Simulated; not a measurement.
## Angle-resolved view of monolayer BaHI

Aim: the bands that angle-resolved photoemission would see on monolayer BaHI, and the vacuum level. Spin–orbit coupling is left out of the bands unless a step names it.

Calculated with an electronic-structure code; DFT, LDA, plane-wave PAW, default files, scalar-relativistic.

Report form: the programs' logs are mostly left out.

## (1) The starting structure

The structure is tetragonal, space group P4/nmm (No. 129). Conventional cell: a = 4.828 Å, b = 4.828 Å, c = 7.867 Å, α = 90.00°, β = 90.00°, γ = 90.00°. Ba has 4 H at 2.84 Å and 6 I at 3.56 to 4.01 Å nearest. Nearest to I lie 4 H at 3.49 Å and 6 Ba at 3.56 to 4.01 Å. H has 4 Ba at 2.84 Å nearest. Farther neighbours and most contacts between anions are not listed.

## (2) The crystal that the slab is cut from

The crystal itself, as given and without relaxation, is the reference for what the surface changes.

The input, input.yaml:

```yaml
crystal:
  lattice:
    - [4.828, 0.0, 0.0]
    - [0.0, 4.828, 0.0]
    - [0.0, 0.0, 7.867]
  atoms:
    - { symbol: Ba, position: [0.5, 0.0, 0.81] }
    - { symbol: Ba, position: [0.0, 0.5, 0.19] }
    - { symbol: I, position: [0.5, 0.0, 0.32] }
    - { symbol: I, position: [0.0, 0.5, 0.68] }
    - { symbol: H, position: [0.5, 0.5, 0.0] }
    - { symbol: H, position: [0.0, 0.0, 0.0] }
kpoints:
  mp_grid: { grid: [6, 6, 4] }
scf:
  occupations: { method: fermi_dirac, width: 0.02 }
  n_extra_bands: 12
hamiltonian:
  xc: lda
  pseudopotentials: { kind: paw }
output:
  forces: true
  stress: true
  efg: { contact_densities: true }
  dos:
    projected: true
    de: 0.05
    e_range: [-30, 12]
    nscf_kmesh: { grid: [8, 8, 6] }
```

Command:

```console
dft run input.yaml --threads 2 --pin off --max-ram 4096MiB --backend cpu --events-out ev --progress --plain --runs-dir out
```

Elapsed: 17 s, on 2 threads of Arm Neoverse V2, shared host; peak memory 0.57 GiB; 33 s of CPU time.

This step gave:

- free energy: -26309.4570 eV
- Fermi energy: 6.828 eV
- symmetry operations: 16
- pressure: -3.518 GPa
- gap on the k-mesh: 2.167 eV
- zero of energy: valence-band maximum
- share of occupied states in no projected shell: 0.0159 of the occupied states in the window

The spectra weight each projected shell by its atomic cross section (Dirac–Hartree–Slater) and angular factor, for linear light with the analyser at 30° from the polarisation. Broadening, on top of any smearing of the DOS itself: a Gaussian of 0.35 eV and a Lorentzian of 0.1 eV plus 0 times the binding energy (full widths), Fermi edge at 77 K. Curves are cut 10 eV under the photon energy, above any shell that the free atom's threshold puts out of reach, or at the lower edge of the window: 10.5 eV at 21.2 eV, 28.5 eV at 100 eV, 28.5 eV at 600 eV, 28.5 eV at 1486.7 eV and 28.5 eV at 5950 eV. Dipole terms alone, which is rough above 3 keV; no background, satellites or final-state effects.

How the area divides among the shells (%):

| shell | 21.2 eV | 100 eV | 600 eV | 1486.7 eV | 5950 eV |
| --- | --- | --- | --- | --- | --- |
| Ba 5s | 0.0 | 29.0 | 18.2 | 17.3 | 22.8 |
| Ba 5p | 0.0 | 27.2 | 44.2 | 46.1 | 41.3 |
| I 5s | 0.0 | 21.1 | 12.3 | 11.5 | 14.9 |
| I 5p | 77.5 | 14.2 | 24.6 | 24.6 | 20.5 |
| H 1s | 22.3 | 7.6 | 0.1 | 0.0 | 0.0 |

Cross sections used, in Mb an electron:

| shell | 21.2 eV | 100 eV | 600 eV | 1486.7 eV | 5950 eV |
| --- | --- | --- | --- | --- | --- |
| Ba 5s | - | 0.064 | 0.0064 | 0.0014 | 1.1e-4 |
| Ba 5p | - | 0.047 | 0.0059 | 0.0014 | 7.3e-5 |
| I 5s | - | 0.046 | 0.0044 | 9.6e-4 | 7.1e-5 |
| I 5p | 1.9 | 0.024 | 0.0033 | 7.5e-4 | 3.8e-5 |
| H 1s | 1.9 | 0.019 | 6.2e-5 | 3.0e-6 | 2.7e-8 |

## (3) Relaxation

System of this step: BaHI. The cell holds 6 atoms: 2 I, 2 Ba and 2 H. Cell: a = 4.828 Å, b = 4.828 Å, c = 20.035 Å, α = 90.0°, β = 90.0°, γ = 90.0°. It derives from BaHI. How the cell was made: sheets cut from a layered crystal; 1 sheet. Regions: L1, 1 atom (1 I); L2, 1 atom (1 Ba); L3, 2 atoms (2 H); in, 1 atom (1 Ba); rest, 1 atom (1 I). Vacuum lies along c.

The cut or typed positions aren't at rest, and spectra shift with geometry, so the relaxation comes first. A dispersion term is on. Its parameters are those fitted for PBE, a rough choice beside LDA, which binds strongly by itself.

The input, input.yaml:

```yaml
crystal:
  lattice:
    - [4.828, 0.0, 0.0]
    - [0.0, 4.828, 0.0]
    - [0.0, 0.0, 20.03488]
  atoms:
    - { symbol: I, position: [0.5, 0.0, 0.625652861] }
    - { symbol: Ba, position: [0.0, 0.5, 0.574606386] }
    - { symbol: H, position: [0.5, 0.5, 0.5] }
    - { symbol: H, position: [0.0, 0.0, 0.5] }
    - { symbol: Ba, position: [0.5, 0.0, 0.425393614] }
    - { symbol: I, position: [0.0, 0.5, 0.374347139] }
kpoints:
  mp_grid: { grid: [6, 6, 1] }
scf:
  occupations: { method: fermi_dirac, width: 0.02 }
  n_extra_bands: 8
hamiltonian:
  xc: lda
  pseudopotentials: { kind: paw }
  dispersion: d3bj
output:
  forces: true
  write_potential: true
  volumetric_format: []
relax:
  f_tol: 0.03
  max_steps: 45
```

It took 20 s on 2 threads; peak memory 0.65 GiB; 39 s of CPU time.

The steps of the relaxation:

| step | energy less that of the first step (eV) | largest force component (eV/Å) |
| --- | --- | --- |
| 1 | 0.0000 | 0.9468 |
| 2 | -0.2641 | 0.3928 |
| 3 | -0.3637 | 0.1295 |
| 4 | -0.3713 | 0.0102 |
| 5 | -0.3713 | 0.0102 |

The run keeps the 16 symmetry operations that it works with, so distortions that break them were not tested.

The atoms that moved most (Å):

| atom | dx | dy | dz | length |
| --- | --- | --- | --- | --- |
| Ba5 | 0.000 | 0.000 | 0.349 | 0.349 |
| Ba2 | 0.000 | 0.000 | -0.349 | 0.349 |
| I1 | 0.000 | 0.000 | -0.160 | 0.160 |
| I6 | 0.000 | 0.000 | 0.160 | 0.160 |

The relaxed structure:

```xyz
6
Lattice="4.8280 0.0000 0.0000 0.0000 4.8280 0.0000 0.0000 0.0000 20.0349" Properties=species:S:1:pos:R:3
I     2.4140    0.0000   12.3751
Ba    0.0000    2.4140   11.1631
H     2.4140    2.4140   10.0174
H     0.0000    0.0000   10.0174
Ba    2.4140    0.0000    8.8718
I     0.0000    2.4140    7.6598
```

This step gave:

| Quantity | Value |
| --- | --- |
| free energy | -26310.1326 eV |
| Fermi energy | 0.3463 eV |
| gap on the k-mesh | 3.167 eV |
| ionisation potential, upper face | 5.567 eV |
| upper vacuum level less the lowest empty level (Kohn–Sham affinity) | 2.400 eV |
| ionisation potential, lower face | 5.567 eV |

The relaxation ends 62 meV an atom lower, with a largest force component of 0.010 eV/Å.

## (4) Bands by layer

The main run: bands along the zone's path, the projected DOS and the planar potential.

The input, input.yaml:

```yaml
crystal:
  lattice:
    - [4.828, 0.0, 0.0]
    - [0.0, 4.828, 0.0]
    - [0.0, 0.0, 20.03488]
  atoms:
    - { symbol: I, position: [0.5, 0.0, 0.6176754511] }
    - { symbol: Ba, position: [0.0, 0.5, 0.5571835787] }
    - { symbol: H, position: [0.5, 0.5, 0.5] }
    - { symbol: H, position: [0.0, 0.0, 0.5] }
    - { symbol: Ba, position: [0.5, 0.0, 0.4428164213] }
    - { symbol: I, position: [0.0, 0.5, 0.3823245489] }
kpoints:
  mp_grid: { grid: [6, 6, 1] }
scf:
  occupations: { method: fermi_dirac, width: 0.02 }
  n_extra_bands: 8
hamiltonian:
  xc: lda
  pseudopotentials: { kind: paw }
output:
  forces: true
  write_potential: true
  volumetric_format: []
  efg: { contact_densities: true }
  dos:
    projected: true
    de: 0.05
    e_range: [-30, 12]
    method: { smearing: { sigma: 0.12, scheme: gaussian } }
  eigenstates:
    kpoints:
      - [0.5, 0.5, 0.0]
      - [0.475, 0.475, 0.0]
      - [0.45, 0.45, 0.0]
      - [0.425, 0.425, 0.0]
      - [0.4, 0.4, 0.0]
      - [0.375, 0.375, 0.0]
      # [... 40 more points ...]
      - [0.5, 0.42857143, 0.0]
      - [0.5, 0.46428571, 0.0]
    e_range: [-8.0, 6.0]
    unfold:
      supercell_matrix: [[1, 0, 0], [0, 1, 0], [0, 0, 1]]
      layers:
        axis: 3
        edges: [0.174695, 0.418522, 0.462697, 0.537303, 0.581478, 0.825305]
```

Run time: 28 s. Hardware: 2 threads; peak memory 0.87 GiB.

Numbers from this step:

| Item | Value |
| --- | --- |
| free energy | -26309.2042 eV |
| Fermi energy | 0.3465 eV |
| share of occupied states in no projected shell | 0.0171 of the occupied states in the window |

A(k,E), total over k along the path and E. Zero: valence-band maximum.

Ten even steps from '0' (0.03 eV⁻¹) to '9' (6.06 eV⁻¹), each cell a mean:
```
344656555322222344422124433443
334445454444445555578886666533
222233556767876544566554422122
000001223343334443211110000000
000000000001110000000000000000
000000000000000000000000000000
000000000000000000000000000000
000000000000000000000000000000
000000000000000000000000000000
000000111111011111110000000000
112222111112221111223333322211
333322222222222222222122233333
333333345678888765555544443333
999888888765556665555556677899
333444332222222223322223444433
000001111111111122233332110000
000000000000000000000000000000
000000000000000000000000000000
000000000000000000000000000000
000000000000000000000000000000
000000000000000000000000000000
000000000000000000000000000000
```
Columns: k along the path (Å⁻¹) from 0 to 2.22; rows upwards: E (eV) from -6.10 to 4.96.

A(k,E), top over k along the path and E. Zero: valence-band maximum.

Ten even steps from '_' (0.01 eV⁻¹) to '@' (2.22 eV⁻¹), each cell a mean:
```
::::----======----::::..::..::::------::....::----::::--::::
::::::::------==------::::----====--==++******++======--::::
..........::----======++++++==--------====----::::..........
____________....::::::::::::::::::::....____________________
____________________________________________________________
____________________________________________________________
____________________________________________________________
____________________________________________________________
____________________________________________________________
________________..__________________________________________
______........____..............____..................______
....................::::::::::..............................
::::::::::------==**##%%%%%%####**++++==========--------::::
@@@@@@%%%%##%%%%##**====--====++++++++++++++++++****##%%@@@@
------======--::..................::::::....::::--======----
______________......________..........::::--::::....________
____________________________________________________________
____________________________________________________________
____________________________________________________________
____________________________________________________________
____________________________________________________________
____________________________________________________________
```
Columns: k along the path (Å⁻¹) from 0 to 2.22; rows upwards: E (eV) from -6.10 to 4.96.

A(k,E), middle over k along the path and E. Zero: valence-band maximum.

Ten even steps from '0' (0.01 eV⁻¹) to '9' (1.49 eV⁻¹), each cell a mean:
```
344665444322222233321125533443
334556432344344444567876567543
222234677779996544567765532222
000011234443234554321111000000
000000000000000010000000000000
000000000000000000000000000000
000000000000000000000000000000
000000000000000000000000000000
000000000000000000000000000000
000011222211111222221111100000
444554322222222222357777655444
988655432211111134432223457889
222222223333333332111111122222
223333334445554322111111122222
001122222222222222211112221100
000000112222222222222322100000
000000000000000000000000000000
000000000000000000000000000000
000000000000000000000000000000
000000000000000000000000000000
000000000000000000000000000000
000000000000000000000000000000
```
Columns: k along the path (Å⁻¹) from 0 to 2.22; rows upwards: E (eV) from -6.10 to 4.96.

Peaks of A(k,E) at the labelled points: for each region the eleven nearest the zero at most, each over 6 % of that point's highest, and the highest may be left out; weight and spread sum the levels within three half widths or 0.3 eV, so near peaks share levels. Peaks of the spectral function, the first 40 of 41 rows:

| point | weight on | E (eV) | A (1/eV) | weight near the peak | rms spread of levels (eV) |
| --- | --- | --- | --- | --- | --- |
| M | total | -1.92 | 7.118 | 6 | 0.148 |
| M | total | -0.68 | 3.482 | 2 | 0 |
| M | total | 4.04 | 3.397 | 2 | 0 |
| M | total | 5 | 3.569 | 2 | 0 |
| M | top | -1.94 | 2.735 | 2.216 | 0.141 |
| M | top | -0.7 | 0.38 | 0.172 | 0 |
| M | top | 4.04 | 0.879 | 0.521 | 0 |
| M | top | 5 | 0.808 | 0.448 | 0 |
| M | middle | -1.68 | 0.448 | 0.346 | 0.149 |
| M | middle | -0.68 | 2.174 | 1.352 | 0 |
| M | middle | 4.04 | 0.899 | 0.532 | 0 |
| M | middle | 5 | 0.873 | 0.49 | 0 |
| Γ | total | -2.6 | 1.954 | 1 | 0 |
| Γ | total | -1.36 | 6.331 | 6 | 0.233 |
| Γ | total | -0.22 | 1.884 | 1 | 0 |
| Γ | total | 3.2 | 2.368 | 4 | 0.251 |
| Γ | total | 3.78 | 6.46 | 5 | 0.116 |
| Γ | total | 4.92 | 2.221 | 2 | 0.202 |
| Γ | top | -2.6 | 0.375 | 0.167 | 0 |
| Γ | top | -1.34 | 2.456 | 2.035 | 0.22 |
| Γ | top | -0.22 | 0.434 | 0.208 | 0 |
| Γ | top | 3.2 | 0.568 | 0.943 | 0.254 |
| Γ | top | 3.8 | 1.576 | 1.215 | 0.112 |
| Γ | top | 4.92 | 0.607 | 0.609 | 0.2 |
| Γ | middle | -2.6 | 0.689 | 0.393 | 0 |
| Γ | middle | -1.64 | 1.219 | 0.841 | 0.12 |
| Γ | middle | -0.22 | 0.62 | 0.367 | 0 |
| Γ | middle | 3.76 | 1.941 | 1.519 | 0.18 |
| Γ | middle | 4.92 | 0.497 | 0.369 | 0.194 |
| X | total | -2.76 | 3.396 | 2 | 0 |
| X | total | -1.6 | 6.532 | 4 | 0.012 |
| X | total | -0.38 | 3.396 | 2 | 0 |
| X | total | 4.12 | 7.103 | 6 | 0.136 |
| X | top | -2.76 | 0.998 | 0.582 | 0 |
| X | top | -1.6 | 2.328 | 1.44 | 0.012 |
| X | top | -0.38 | 0.606 | 0.335 | 0 |
| X | top | 4.16 | 2.059 | 1.628 | 0.125 |
| X | middle | -2.76 | 0.673 | 0.409 | 0 |
| X | middle | -1.58 | 0.386 | 0.202 | 0.01 |
| X | middle | -0.38 | 1.691 | 1.051 | 0 |

The DOS has structure finer than the step of the table below, so its rows give means over 2 eV, whole bins alone (the curve runs from -28.4 to 4.72 eV). Peaks (eV: height): total -26.5: 15.7, -11.6: 19.8, -11.1: 11.4, -1.7: 19.8; Ba 5p -12.3: 6.17, -11.6: 19.1; I 5p -1.7: 17.9; I 5s -12.4: 3.75, -11.1: 6.32; H 1s -2.7: 1.17, -1.8: 1.08, -0.8: 3.14, -0.1: 1.95.

* holds the states left over by the projection beside any projected weight of its own. Table of DOS by E, zero at the valence-band maximum; means over each step; 7 of 8 lines; values in states/eV/cell:

| E (eV) | total | Ba 5p | I 5p | I 5s | H 1s | Ba 6p/5d* | Ba 6s |
| --- | --- | --- | --- | --- | --- | --- | --- |
| -26 | 2.00 | 2.5e-4 | 0.00915 | 4.4e-4 | 0.0138 | 0 | 0.0195 |
| -24 | 0 | 0 | 0 | 0 | 0 | 0 | 0 |
| -22 | 0 | 0 | 0 | 0 | 0 | 0 | 0 |
| -20 | 0 | 0 | 0 | 0 | 0 | 0 | 0 |
| -18 | 0 | 0 | 0 | 0 | 0 | 0 | 0 |
| -16 | 0 | 0 | 0 | 0 | 0 | 0 | 0 |
| -14 | 0 | 0 | 0 | 0 | 0 | 0 | 0 |
| -12 | 7.68 | 5.71 | 0.0527 | 1.75 | 0.0664 | 0.00429 | 0.0937 |
| -10 | 0.321 | 0.140 | 6.0e-4 | 0.178 | 0.00125 | 2.0e-4 | 0.00154 |
| -8 | 0 | 0 | 0 | 0 | 0 | 0 | 0 |
| -6 | 0 | 0 | 0 | 0 | 0 | 0 | 0 |
| -4 | 0.00534 | 0 | 0.00283 | 6.7e-5 | 0.00110 | 2.2e-4 | 0.00112 |
| -2 | 6.21 | 0 | 5.07 | 0.0153 | 0.554 | 0.277 | 0.286 |
| 0 | 1.79 | 0 | 0.567 | 0.00392 | 1.03 | 0.159 | 0.0280 |
| 2 | 0.00166 | 0 | 0 | 0 | 0 | 0.00164 | 1.6e-5 |

Sums over each group's atoms; a table of it gives point samples, which can step over narrow peaks. The DOS of the group by E, zero at the valence-band maximum; 7 of 11 lines; values in states/eV:

| E (eV) | layer 2: Ba 5p | inner group: Ba 5p | layer 1: I 5p | other layers: I 5p | layer 3: H 1s | layer 1: I 5s | other layers: I 5s |
| --- | --- | --- | --- | --- | --- | --- | --- |
| -14 | 0 | 0 | 0 | 0 | 0 | 0 | 0 |
| -12 | 3.04 | 3.04 | 0.0378 | 0.0378 | 0.123 | 0.466 | 0.466 |
| -10 | 0 | 0 | 0 | 0 | 0 | 0 | 0 |
| -8 | 0 | 0 | 0 | 0 | 0 | 0 | 0 |
| -6 | 0 | 0 | 0 | 0 | 0 | 0 | 0 |
| -4 | 0 | 0 | 0 | 0 | 0 | 0 | 0 |
| -2 | 0 | 0 | 2.76 | 2.76 | 0.479 | 0.00162 | 0.00162 |
| 0 | 0 | 0 | 0.564 | 0.564 | 1.10 | 0.00786 | 0.00786 |
| 2 | 0 | 0 | 0 | 0 | 0 | 0 | 0 |
| 4 | 0 | 0 | 0.0830 | 0.0830 | 0.0856 | 0.0224 | 0.0224 |

This run's widths, added to any smearing of the DOS itself: Gaussian 0.1 eV, Lorentzian 0.05 eV. The intensity by binding energy, zero at the valence-band maximum; values in % of the maximum within 13 eV:

| binding energy (eV) | 21.2 eV | 40.8 eV | 900 eV | 1486.7 eV | 9251.7 eV |
| --- | --- | --- | --- | --- | --- |
| -1 | 0.151 | 0.0915 | 0.0608 | 0.0594 | 0.0545 |
| 0 | 14.6 | 8.76 | 4.57 | 4.44 | 4.06 |
| 1 | 10.4 | 6.24 | 2.94 | 2.85 | 2.54 |
| 2 | 30.5 | 16.7 | 16.2 | 15.8 | 14.1 |
| 3 | 2.21 | 1.29 | 1.03 | 1.01 | 0.959 |
| 4 | 0.142 | 0.0901 | 0.0807 | 0.0790 | 0.0745 |
| 5 | 0.0630 | 0.0487 | 0.0459 | 0.0452 | 0.0444 |
| 6 | 0.0362 | 0.0387 | 0.0389 | 0.0384 | 0.0395 |
| 7 | 0.0236 | 0.0404 | 0.0431 | 0.0428 | 0.0456 |
| 8 | 0.0166 | 0.0537 | 0.0600 | 0.0597 | 0.0652 |
| 9 | 0.0124 | 0.0925 | 0.107 | 0.107 | 0.119 |
| 10 | - | 0.244 | 0.295 | 0.294 | 0.334 |
| 11 | - | 21.8 | 33.8 | 33.5 | 43.0 |
| 12 | - | 29.8 | 31.5 | 31.5 | 33.1 |
| 13 | - | 0.551 | 0.647 | 0.645 | 0.724 |
| 14 | - | 0.128 | 0.146 | 0.146 | 0.162 |
| 15 | - | 0.0595 | 0.0686 | 0.0684 | 0.0759 |
| 16 | - | 0.0350 | 0.0409 | 0.0408 | 0.0457 |
| 17 | - | 0.0233 | 0.0280 | 0.0279 | 0.0317 |
| 18 | - | 0.0168 | 0.0211 | 0.0210 | 0.0245 |
| 19 | - | 0.0128 | 0.0172 | 0.0172 | 0.0208 |
| 20 | - | 0.0102 | 0.0153 | 0.0153 | 0.0193 |
| 21 | - | 0.00847 | 0.0150 | 0.0150 | 0.0201 |
| 22 | - | 0.00738 | 0.0166 | 0.0165 | 0.0237 |
| 23 | - | 0.00691 | 0.0215 | 0.0215 | 0.0328 |
| 24 | - | 0.00747 | 0.0355 | 0.0355 | 0.0571 |
| 25 | - | 0.0118 | 0.0890 | 0.0890 | 0.148 |
| 26 | - | 0.0817 | 0.858 | 0.858 | 1.45 |
| 27 | - | 0.0956 | 1.01 | 1.01 | 1.70 |
| 28 | - | 0.0109 | 0.0917 | 0.0917 | 0.153 |

Maxima picked by a test of local sharpness, so broad peaks and shoulders can be missing; peaks within 0.45 eV of a curve's cut are left out. Valence peaks, by row:

| photon energy (eV) | binding energy (eV) | height (% of the maximum within 13 eV) | main shell | its share (%) |
| --- | --- | --- | --- | --- |
| 21.2 | 2.601 | 22.49 | I 5p | 74.06 |
| 21.2 | 2.201 | 25.45 | I 5p | 88.97 |
| 21.2 | 1.651 | 100 | I 5p | 95.63 |
| 21.2 | 0.751 | 20.92 | H 1s | 72.49 |
| 21.2 | 0.451 | 17.26 | H 1s | 64.89 |
| 21.2 | 0.101 | 18.69 | I 5p | 51.08 |
| 40.8 | 26.5 | 7.292 | Ba 5s | 92.29 |
| 40.8 | 12.3 | 37.99 | Ba 5p | 90.44 |
| 40.8 | 11.6 | 100 | Ba 5p | 98.92 |
| 40.8 | 11.1 | 31.96 | Ba 5p | 85.3 |
| 40.8 | 2.601 | 13.09 | I 5p | 68.46 |
| 40.8 | 2.201 | 14.16 | I 5p | 86.03 |
| 40.8 | 1.651 | 54.38 | I 5p | 94.57 |
| 40.8 | 0.751 | 13.14 | H 1s | 76.21 |
| 40.8 | 0.101 | 11.23 | H 1s | 53.42 |
| 900 | 26.5 | 79.46 | Ba 5s | 99.62 |
| 900 | 12.3 | 47.5 | Ba 5p | 70.58 |
| 900 | 11.6 | 100 | Ba 5p | 96.52 |
| 900 | 11.1 | 49.42 | Ba 5p | 53.83 |
| 900 | 2.601 | 10.32 | I 5p | 91.23 |
| 900 | 2.201 | 13.17 | I 5p | 97.12 |
| 900 | 1.651 | 54.39 | I 5p | 99.35 |
| 900 | 0.101 | 5.664 | I 5p | 95.23 |
| 1487 | 26.5 | 79.46 | Ba 5s | 99.63 |
| 1487 | 12.3 | 47.3 | Ba 5p | 70.91 |
| 1487 | 11.6 | 100 | Ba 5p | 96.58 |
| 1487 | 11.1 | 49.08 | Ba 5p | 54.23 |
| 1487 | 2.601 | 10.07 | I 5p | 91.27 |
| 1487 | 2.201 | 12.86 | I 5p | 97.13 |
| 1487 | 1.651 | 53.09 | I 5p | 99.36 |
| 1487 | 0.101 | 5.507 | I 5p | 95.63 |
| 9252 | 26.5 | 134.6 | Ba 5s | 99.76 |
| 9252 | 12.3 | 55.24 | Ba 5p | 59.51 |
| 9252 | 11.6 | 100 | Ba 5p | 94.65 |
| 9252 | 11.1 | 62.87 | I 5s | 58.31 |
| 9252 | 2.601 | 9.591 | I 5p | 85.39 |
| 9252 | 2.201 | 11.7 | I 5p | 95.17 |
| 9252 | 1.651 | 47.42 | I 5p | 99.14 |
| 9252 | 0.051 | 5.028 | I 5p | 93.27 |

(Continued in part 2 of 2.)

[Logs are printed without paths, hosts, clocks, repeated set-up lines and the standing remarks that a program may print on its own settings, such as how far it seeks lower states.]

[Hosts, paths, dates, database ids (printed as entryN), source tags and the programs' standing remarks are cut or masked in the printed files.]

[Maps of the electrostatic potential energy from the program leave out the sawtooth potential of an applied field or a dipole correction, so their vacuum need not be flat; work functions include it.]
